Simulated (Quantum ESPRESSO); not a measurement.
# CeSiI: which magnetic order is lowest, part 2 of 2

Does CeSiI prefer parallel or opposed moments, or none?

Quantum ESPRESSO 7.5; PBE with U = 6 eV on Ce f (atomic projectors); plane waves with SSSP 1.3 efficiency PBE potentials, no spin-orbit coupling.

So far, absolute magnetization (μB): step 2 (start 1: ferro ++) 1.86.

## 3. Start 2: antiferro +−

Contents of pw.in:

```
&CONTROL
  calculation = 'scf'
  prefix = 'pwscf'
  outdir = './tmp'
  pseudo_dir = './pseudo'
  disk_io = 'nowf'
/
&SYSTEM
  ibrav = 0
  nat = 6
  ntyp = 4
  ecutwfc = 50
  ecutrho = 400
  nbnd = 33
  occupations = 'smearing'
  smearing = 'fd'
  degauss = 0.00734986
  nspin = 2
  starting_magnetization(1) = 0.0833
  starting_magnetization(2) = -0.0833
  starting_magnetization(3) = 0
  starting_magnetization(4) = 0
/
&ELECTRONS
  conv_thr = 1.2d-08
  electron_maxstep = 150
  mixing_beta = 0.3
/
ATOMIC_SPECIES
Ce1   140.1160 Ce.paw.z_12.atompaw.wentzcovitch.v1.2.upf
Ce2   140.1160 Ce.paw.z_12.atompaw.wentzcovitch.v1.2.upf
Si     28.0850 Si.pbe-n-rrkjus_psl.1.0.0.UPF
I     126.9045 I.pbe-n-kjpaw_psl.0.2.UPF
CELL_PARAMETERS bohr
   7.9324495838    0.0000000000    0.0000000000
  -3.9662247919    6.8697028540    0.0000000000
   0.0000000000    0.0000000000   22.9949371766
ATOMIC_POSITIONS crystal
Ce1     0.0000000000    0.0000000000    0.8352440000
Ce2     0.0000000000    0.0000000000    0.1647560000
Si      0.3333333300    0.6666666700    0.9949105600
Si      0.6666666700    0.3333333300    0.0050894400
I       0.3333333300    0.6666666700    0.3424029800
I       0.6666666700    0.3333333300    0.6575970200
K_POINTS automatic
6 6 2 0 0 0
HUBBARD {atomic}
U Ce1-4f 6.0000
U Ce2-4f 6.0000
```

The run is started by

```bash
$ OMP_NUM_THREADS=1 mpirun -n 4 pw.x -nk 4 -in pw.in > pw.out
```

Log:

```text
[banner, memory and clock lines left out]
Program PWSCF v.7.5 starts

     file Ce.paw.z_12.atompaw.wentzcovitch.v1.2.upf: wavefunction(s)  6S 0P 5D 0D 4F 0F renormalized
     file Ce.paw.z_12.atompaw.wentzcovitch.v1.2.upf: wavefunction(s)  6S 0P 5D 0D 4F 0F renormalized
     Message from routine setup:
     using ibrav=0 with symmetry is DISCOURAGED, use correct ibrav instead

     bravais-lattice index     =            0
     lattice parameter (alat)  =       7.9324  a.u.
     unit-cell volume          =    1253.0763 (a.u.)^3
     number of atoms/cell      =            6
     number of atomic types    =            4
     number of electrons       =        46.00
     number of Kohn-Sham states=           33
     kinetic-energy cutoff     =      50.0000  Ry
     charge density cutoff     =     400.0000  Ry
     scf convergence threshold =      1.2E-08
     mixing beta               =       0.3000
     number of iterations used =            8  plain     mixing
     Exchange-correlation= SLA  PW   PBX  PBC
                           (   1   4   3   4   0   0   0)
     Hubbard projectors: atomic
     Hubbard parameters of DFT+U (Dudarev formulation) in eV:
     U(Ce1-4f) =  6.0000
     U(Ce2-4f) =  6.0000

     Internal variables: lda_plus_u =T, lda_plus_u_kind = 0

     Internal variables: orbital_resolved =F, hub_pot_fix =F, apply_U = F

     celldm(1)=   7.932450  celldm(2)=   0.000000  celldm(3)=   0.000000
     celldm(4)=   0.000000  celldm(5)=   0.000000  celldm(6)=   0.000000

     crystal axes: (cart. coord. in units of alat)
               a(1) = (   1.000000   0.000000   0.000000 )
               a(2) = (  -0.500000   0.866025   0.000000 )
               a(3) = (   0.000000   0.000000   2.898844 )

     reciprocal axes: (cart. coord. in units 2 pi/alat)
               b(1) = (  1.000000  0.577350 -0.000000 )
               b(2) = (  0.000000  1.154701  0.000000 )
               b(3) = (  0.000000 -0.000000  0.344965 )

     PseudoPot. # 1 for Ce read from file:
     Ce.paw.z_12.atompaw.wentzcovitch.v1.2.upf
     Pseudo is Projector augmented-wave + core cor, Zval = 12.0

     PseudoPot. # 2 for Ce read from file:
     Ce.paw.z_12.atompaw.wentzcovitch.v1.2.upf
     Pseudo is Projector augmented-wave + core cor, Zval = 12.0

     PseudoPot. # 3 for Si read from file:
     Si.pbe-n-rrkjus_psl.1.0.0.UPF
     Pseudo is Ultrasoft + core correction, Zval =  4.0

     PseudoPot. # 4 for I  read from file:
     I.pbe-n-kjpaw_psl.0.2.UPF
     Pseudo is Projector augmented-wave + core cor, Zval =  7.0

     atomic species   valence    mass     pseudopotential
     Ce1              12.00   140.11600     Ce( 1.00)
     Ce2              12.00   140.11600     Ce( 1.00)
     Si                4.00    28.08500     Si( 1.00)
     I                 7.00   126.90450     I ( 1.00)

     Starting magnetic structure
     atomic species   magnetization
     Ce1             0.083
     Ce2            -0.083
     Si              0.000
     I               0.000

      6 Sym. Ops. (no inversion) found

   Cartesian axes

     site n.     atom                  positions (alat units)
         1        Ce1    tau(   1) = (   0.0000000   0.0000000   2.4212424  )
         2        Ce2    tau(   2) = (   0.0000000   0.0000000   0.4776020  )
         3        Si     tau(   3) = (  -0.0000000   0.5773503   2.8840909  )
         4        Si     tau(   4) = (   0.5000000   0.2886751   0.0147535  )
         5        I      tau(   5) = (  -0.0000000   0.5773503   0.9925730  )
         6        I      tau(   6) = (   0.5000000   0.2886751   1.9062714  )

     number of k points=    14  Fermi-Dirac smearing, width (Ry)=  0.0073
                       cart. coord. in units 2pi/alat
        k(    1) = (   0.0000000   0.0000000   0.0000000), wk =   0.0138889
        k(    2) = (   0.0000000   0.0000000  -0.1724825), wk =   0.0138889
        k(    3) = (   0.0000000   0.1924501   0.0000000), wk =   0.0833333
        k(    4) = (   0.0000000   0.1924501  -0.1724825), wk =   0.0833333
        k(    5) = (   0.0000000   0.3849002   0.0000000), wk =   0.0833333
        [... 9 further k-points ...]

     Dense  grid:   169185 G-vectors     FFT dimensions: (  54,  54, 150)

     Smooth grid:    59749 G-vectors     FFT dimensions: (  36,  36, 108)

     Generating pointlists ...
     new r_m :   0.3052 (alat units)  2.4213 (a.u.) for type    1
     new r_m :   0.3052 (alat units)  2.4213 (a.u.) for type    2
     new r_m :   0.2385 (alat units)  1.8916 (a.u.) for type    3
     new r_m :   0.3191 (alat units)  2.5315 (a.u.) for type    4

     Initial potential from superposition of free atoms

     starting charge      45.9848, renormalised to      46.0000

     STARTING HUBBARD OCCUPATIONS:

     =================== HUBBARD OCCUPATIONS ===================
     ------------------------ ATOM    1 ------------------------
     Tr[ns(  1)] (up, down, total) =   1.00000  0.00000  1.00000
     Atomic magnetic moment for atom   1 =   1.00000
     [... lines left out ...]
     ------------------------ ATOM    2 ------------------------
     Tr[ns(  2)] (up, down, total) =   0.00000  1.00000  1.00000
     Atomic magnetic moment for atom   2 =  -1.00000
     [... lines left out ...]
     Number of occupied Hubbard levels =    2.0000

     Atomic wfc used for Hubbard projectors are NOT orthogonalized

     Starting wfcs are   80 randomized atomic wfcs
     Checking if some PAW data can be deallocated...

     Self-consistent Calculation

     iteration #  1     ecut=    50.00 Ry     beta= 0.30
     Davidson diagonalization with overlap
     ethr =  1.00E-02,  avg # of iterations =  2.7

     =================== HUBBARD OCCUPATIONS ===================
     ------------------------ ATOM    1 ------------------------
     Tr[ns(  1)] (up, down, total) =   1.19479  0.07098  1.26577
     Atomic magnetic moment for atom   1 =   1.12381
     [... lines left out ...]
     ------------------------ ATOM    2 ------------------------
     Tr[ns(  2)] (up, down, total) =   0.22708  0.09684  0.32392
     Atomic magnetic moment for atom   2 =   0.13023
     [... lines left out ...]
     Number of occupied Hubbard levels =    1.5897

     total energy              =   -1725.52916166 Ry
     estimated scf accuracy    <       1.39640211 Ry

     total magnetization       =     1.02 Bohr mag/cell
     absolute magnetization    =     1.71 Bohr mag/cell

     iteration #  2     ecut=    50.00 Ry     beta= 0.30
     Davidson diagonalization with overlap
     ethr =  3.04E-03,  avg # of iterations =  7.6

     total energy              =   -1729.05392365 Ry
     estimated scf accuracy    <       4.48879557 Ry

     total magnetization       =     1.75 Bohr mag/cell
     absolute magnetization    =     2.24 Bohr mag/cell

     [... further iterations left out ...]

     iteration # 29     ecut=    50.00 Ry     beta= 0.30
     Davidson diagonalization with overlap
     c_bands:  2 eigenvalues not converged
     ethr =  3.96E-11,  avg # of iterations =  6.2

     negative rho (up, down):  0.000E+00 8.983E-03

     total energy              =   -1745.08880951 Ry
     estimated scf accuracy    <       0.00000001 Ry

     total magnetization       =     2.04 Bohr mag/cell
     absolute magnetization    =     2.20 Bohr mag/cell

     iteration # 30     ecut=    50.00 Ry     beta= 0.30
     Davidson diagonalization with overlap
     ethr =  2.76E-11,  avg # of iterations =  4.9

     negative rho (up, down):  0.000E+00 8.977E-03

     Magnetic moment per site  (integrated on atomic sphere of radius R)
     atom   1 (R=0.305)  charge=  9.3430  magn=  0.9945
     atom   2 (R=0.305)  charge=  9.3433  magn=  0.9907
     atom   3 (R=0.238)  charge=  1.9569  magn= -0.0069
     atom   4 (R=0.238)  charge=  1.9553  magn= -0.0097
     atom   5 (R=0.319)  charge=  5.4768  magn= -0.0073
     atom   6 (R=0.319)  charge=  5.4772  magn= -0.0057

     End of self-consistent calculation

     =================== HUBBARD OCCUPATIONS ===================
     ------------------------ ATOM    1 ------------------------
     Tr[ns(  1)] (up, down, total) =   1.05165  0.05306  1.10470
     Atomic magnetic moment for atom   1 =   0.99859
     [... lines left out ...]
     ------------------------ ATOM    2 ------------------------
     Tr[ns(  2)] (up, down, total) =   1.04641  0.05339  1.09980
     Atomic magnetic moment for atom   2 =   0.99302
     [... lines left out ...]
     Number of occupied Hubbard levels =    2.2045

     [... lines left out ...]
     the Fermi energy is     7.9263 ev

!    total energy              =   -1745.08880956 Ry
     estimated scf accuracy    <          6.3E-09 Ry
     smearing contrib. (-TS)   =      -0.00514359 Ry
     internal energy E=F+TS    =   -1745.08366597 Ry

     The total energy is F=E-TS. E is the sum of the following terms:
     one-electron contribution =     -86.46136969 Ry
     hartree contribution      =      67.18620964 Ry
     xc contribution           =    -123.54216040 Ry
     ewald contribution        =    -151.51094698 Ry
     Hubbard energy            =       0.04608554 Ry
     one-center paw contrib.   =   -1450.80148409 Ry

     total magnetization       =     2.04 Bohr mag/cell
     absolute magnetization    =     2.20 Bohr mag/cell

     convergence has been achieved in  30 iterations
```

Run time: 4.6 min. Hardware: 4 MPI ranks of Arm Neoverse V2, shared host; peak memory 2.4 GiB; 19 min of CPU time.

Spin moment in the atom's sphere by atom:

| atom | spin moment in the atom's sphere (μB) |
| --- | --- |
| Ce1 | 0.995 |
| Ce2 | 0.991 |
| Si3 | -0.007 |
| Si4 | -0.010 |
| I5 | -0.007 |
| I6 | -0.006 |

Numbers from this step:

```
smearing term TS       : 0.06998 eV
magnetization          : 2.043 μB
absolute magnetization : 2.199 μB
final state            : ferromagnetic
```

The typed signs were not kept.

Spin density in the ac plane at fractional y = 0.333, with atoms of Si and I within 0.2 Å of it.

Ten even steps from '_' (-0.53 × 1e-2 e/Å³) to '@' (2.89 × 1e-2 e/Å³), each cell a mean:
```
................________....
................________....
..........::::..........::::
..--==--::::::..........::::
::**@@##--..................
::--==--::..................
............................
..................__........
..................__........
............................
............................
............................
............................
............................
............................
............................
............................
....::......................
::==++==::..................
::**@@**::..................
..::::::..::::..........::::
................______......
..............__________....
..................____......
```
Columns run along a (4.2 Å), rows up along c (12.2 Å). Atoms in or near the plane, at fractional coordinates: Si at (0.67, 0.01), I at (0.67, 0.66).

Valence density in the ac plane at fractional y = 0.333, with atoms of Si and I within 0.2 Å of it. It is the smooth field of the valence electrons, not physical close to the nuclei.

Ten steps, logarithmic in the rise over the least value, from '0' (0.0 e/Å³) to '9' (2.0 e/Å³), each cell a mean:
```
55555566565665
44544555666555
45554444444444
45655433333333
45554333333333
33433445566544
43234567777765
43234676697676
42224676798676
32113467767765
10001245566543
00000012222211
11111000000000
23332210000012
45554321000123
56665432111234
55655432111234
45554322111123
44554322111223
45654332222233
45554434444434
44544445555554
55555556666665
55555566576566
```
Columns run along a (4.2 Å), rows up along c (12.2 Å). Atoms in or near the plane, at fractional coordinates: Si at (0.67, 0.01), I at (0.67, 0.66).

## 4. Run 3 (no spin polarisation)

Contents of pw.in:

```
&CONTROL
  calculation = 'scf'
  prefix = 'pwscf'
  outdir = './tmp'
  pseudo_dir = './pseudo'
  disk_io = 'nowf'
/
&SYSTEM
  ibrav = 0
  nat = 6
  ntyp = 3
  ecutwfc = 50
  ecutrho = 400
  nbnd = 33
  occupations = 'smearing'
  smearing = 'fd'
  degauss = 0.00734986
/
&ELECTRONS
  conv_thr = 1.2d-08
  electron_maxstep = 150
  mixing_beta = 0.3
/
ATOMIC_SPECIES
Ce    140.1160 Ce.paw.z_12.atompaw.wentzcovitch.v1.2.upf
Si     28.0850 Si.pbe-n-rrkjus_psl.1.0.0.UPF
I     126.9045 I.pbe-n-kjpaw_psl.0.2.UPF
CELL_PARAMETERS bohr
   7.9324495838    0.0000000000    0.0000000000
  -3.9662247919    6.8697028540    0.0000000000
   0.0000000000    0.0000000000   22.9949371766
ATOMIC_POSITIONS crystal
Ce      0.0000000000    0.0000000000    0.8352440000
Ce      0.0000000000    0.0000000000    0.1647560000
Si      0.3333333300    0.6666666700    0.9949105600
Si      0.6666666700    0.3333333300    0.0050894400
I       0.3333333300    0.6666666700    0.3424029800
I       0.6666666700    0.3333333300    0.6575970200
K_POINTS automatic
6 6 2 0 0 0
HUBBARD {atomic}
U Ce-4f 6.0000
```

Log:

```text
     [... lines left out ...]
Program PWSCF v.7.5 starts
     [... lines left out ...]
     number of atoms/cell      =            6
     [... lines left out ...]
     number of electrons       =        46.00
     number of Kohn-Sham states=           33
     kinetic-energy cutoff     =      50.0000  Ry
     charge density cutoff     =     400.0000  Ry
     scf convergence threshold =      1.2E-08
     [... lines left out ...]
     12 Sym. Ops., with inversion, found
     [... lines left out ...]
     number of k points=    14  Fermi-Dirac smearing, width (Ry)=  0.0073
     [... lines left out ...]
     iteration # 26     ecut=    50.00 Ry     beta= 0.30
     [... lines left out ...]
     Tr[ns(  1)] =   1.04597
     [... lines left out ...]
     Tr[ns(  2)] =   1.04597
     [... lines left out ...]
     the Fermi energy is     8.1141 ev
!    total energy              =   -1744.84365838 Ry
     estimated scf accuracy    <          4.7E-09 Ry
     smearing contrib. (-TS)   =      -0.02093844 Ry
     [... lines left out ...]
     convergence has been achieved in  26 iterations
```

Wall time 1.9 min (4 MPI ranks); peak memory 2.1 GiB.

Read from the output:

```
smearing term TS : 0.2849 eV
final state      : non-magnetic (no spin polarisation)
```

## 5. Ranking

An order is kept where moments of 0.15 μB or more survive with the typed signs; meshes match where a doubled cell samples the same k points as the first cell.

Orders:

| start | final state | typed order kept | energy over the lowest (meV a seeded atom) | largest site moment (μB) | net moment (μB a cell of the first run) | mesh matched | CPU time (s) |
| --- | --- | --- | --- | --- | --- | --- | --- |
| ferro ++ | ferromagnetic | yes | 1741 | 0.8344 | 1.714 | yes | 3368 |
| antiferro +- | ferromagnetic | no | 0 | 0.9945 | 2.043 | yes | 1111 |
| no spin polarisation | non-magnetic | - | 1668 | 0 | 0 | yes | 465.5 |

## 6. Fillings of the first corrected shells

| start | type | spin | occupation numbers |
| --- | --- | --- | --- |
| ferro ++ | Ce | up | 0.005 0.008 0.008 0.010 0.294 0.294 0.309 |
| ferro ++ | Ce | down | 0.004 0.005 0.008 0.008 0.011 0.013 0.013 |
| ferro ++ | Ce | up | 0.005 0.008 0.008 0.010 0.294 0.294 0.309 |
| ferro ++ | Ce | down | 0.004 0.005 0.008 0.008 0.011 0.013 0.013 |
| antiferro +- | Ce1 | up | 0.004 0.007 0.007 0.010 0.013 0.013 0.998 |
| antiferro +- | Ce1 | down | 0.004 0.004 0.007 0.007 0.009 0.012 0.012 |
| antiferro +- | Ce2 | up | 0.004 0.005 0.007 0.007 0.012 0.012 0.998 |
| antiferro +- | Ce2 | down | 0.004 0.005 0.007 0.007 0.008 0.012 0.012 |

## 7. What came out

```yaml
moments_largest_by_run: 0.834, 0.994, 0 μB
spread_of_the_energies_of_the_runs_with_moments: 1741 meV a seeded atom
```

**Reading.** Under a U these runs seem to end in unlike orbital states: the fillings of their corrected shells differ, or their energies lie too far apart for exchange alone. The differences are then no exchange energies, and the ranking says little of the magnetic order. Seeding all runs from one set of occupation matrices is the usual remedy. Open 4f shells have many stationary orbital fillings, so the state need not be the lowest, and spin-only moments miss the orbital part. Energies are free energies at an electronic temperature of 1160 K, which lowers moments and differences where the moments are itinerant.

[Logs and program files are shortened in this print: banners, set-up blocks, solver, clock and traceback lines can be left out without a mark of their own.]

[Logs are printed without paths, hosts, clocks, repeated set-up lines and the standing remarks that a program may print on its own settings, such as how far it seeks lower states.]

[Hosts, paths, dates, database ids (printed as entryN), source tags and the programs' standing remarks are cut or masked in the printed files.]

[Where a cell is said to come from a database of computed structures, the database is the Materials Project.]
